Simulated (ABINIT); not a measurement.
## W (Tungsten): vibrational entropy S against temperature, fitted and tested on a withheld row

System: W (Tungsten), 1 W in the cell, space group Im-3m. Cell as run: a = 2.732, b = 2.732, c = 2.732 Å, angles 109.5, 109.5, 109.5°, 1 atoms. From the study “W (Tungsten): electron-phonon coupling”.

Method: DFT PBEsol, scalar-relativistic, plane waves, PseudoDojo norm-conserving pseudopotentials (ABINIT 10.8.3). Settings shared by all rows: cutoff 31 Ha, 12×12×12 k-mesh, nonlocal form Legendre, Gaussian occupations, smearing width 0.01 Ha, 4×4×4 q-mesh, DOS mesh 20×20×20. These meshes don't fix the electron-phonon coupling of W (Tungsten): λ on the q mesh runs from 0.26 to 0.39 with the way of summing, weak coupling throughout. These are harmonic frequencies at zero temperature: anharmonic shifts and linewidths and thermal expansion are left out. Spin-orbit coupling is left out, which can matter for the heavy elements here.

Harmonic thermodynamic functions per atom, summed over the density of states scaled to three modes an atom; melting is ignored.

The table, with one value held back:

```tsv
temperature (K)	vibrational entropy S (J/mol-atom/K)
0	0.00
50	2.08
100	9.83
200	23.49
300	32.84
400	39.74
500	45.17
600	?
700	53.45
800	56.76
900	59.67
1000	62.29
```

**Question.** Choose a law, fit it, and give the withheld vibrational entropy S (temperature = 600 K).

**Law.** At high temperature the harmonic entropy is S = 3R [ln(T/θ₀) + 1] + b/T², with kθ₀ the geometric mean of ħω, so S − 3R ln T is a straight line in 1/T² (3R = 24.943 J/(mol K), T in K). Only rows from 300 K up are used. In symbols, S − 3R ln T = c0 + c1 (10⁴/T²), with vibrational entropy S in J/mol-atom/K.

**Fit.** Least squares on 7 rows: the means are 0.0388556 for 10⁴/T² and -109.848 for S − 3R ln T; the sums about the means are Sxx = 0.00819644 and Sxy = 0.0473148. So c1 = Sxy/Sxx = 5.7726 and c0 = -109.848 − c1 × 0.0388556 = -110.072.

```tsv
temperature (K)	10⁴/T²	S − 3R ln T	computed	fit	computed − fit
300	0.11111	-109.4317	32.84	32.841	-0.001
400	0.0625	-109.7075	39.74	39.736	0.004
500	0.04	-109.8435	45.17	45.172	-0.002
700	0.020408	-109.9562	53.45	53.452	-0.002
800	0.015625	-109.9769	56.76	56.755	0.005
900	0.012346	-110.0049	59.67	59.674	-0.004
1000	0.01	-110.0129	62.29	62.289	0.001
```

The intercept is 3R (1 − ln θ₀), so θ₀ = exp(1 − c0/3R) = 224 K, or 156 cm⁻¹.

**Prediction.** At temperature = 600 K, 10⁴/T² = 0.027778, the fit gives S − 3R ln T = -109.9116, so the law predicts 49.650 J/mol-atom/K. The computed value is 49.65 J/mol-atom/K, within one unit of its last digit of the prediction. The row lies between fitted rows, so this is an interpolation.

Wall times in the study that this comes from, which may hold more runs than are used here (ABINIT, PBEsol, W, 1 atom, k-mesh 12×12×12, cutoff 31 Ha), on shared hosts:

| run | q-mesh | hardware | wall time |
| --- | --- | --- | --- |
| single point | – | 8 MPI ranks of Arm Neoverse V1 | 5.5 s |
| phonons by linear response | 4×4×4 | 8 MPI ranks of Arm Neoverse V1 | 13 min |
| phonon density of states | 4×4×4 | 1 thread of Arm Neoverse V1 | 0.66 s |

Each time is that of one step. Some steps read the files of earlier runs, which need not all be listed here.

[Host names and launcher messages were left out of these logs when they were recorded.]

[Logs are printed without paths, hosts, clocks, repeated set-up lines and the standing remarks that a program may print on its own settings, such as how far it seeks lower states.]

[Hosts, paths, dates, database ids (printed as entryN), source tags and the programs' standing remarks are cut or masked in the printed files.]
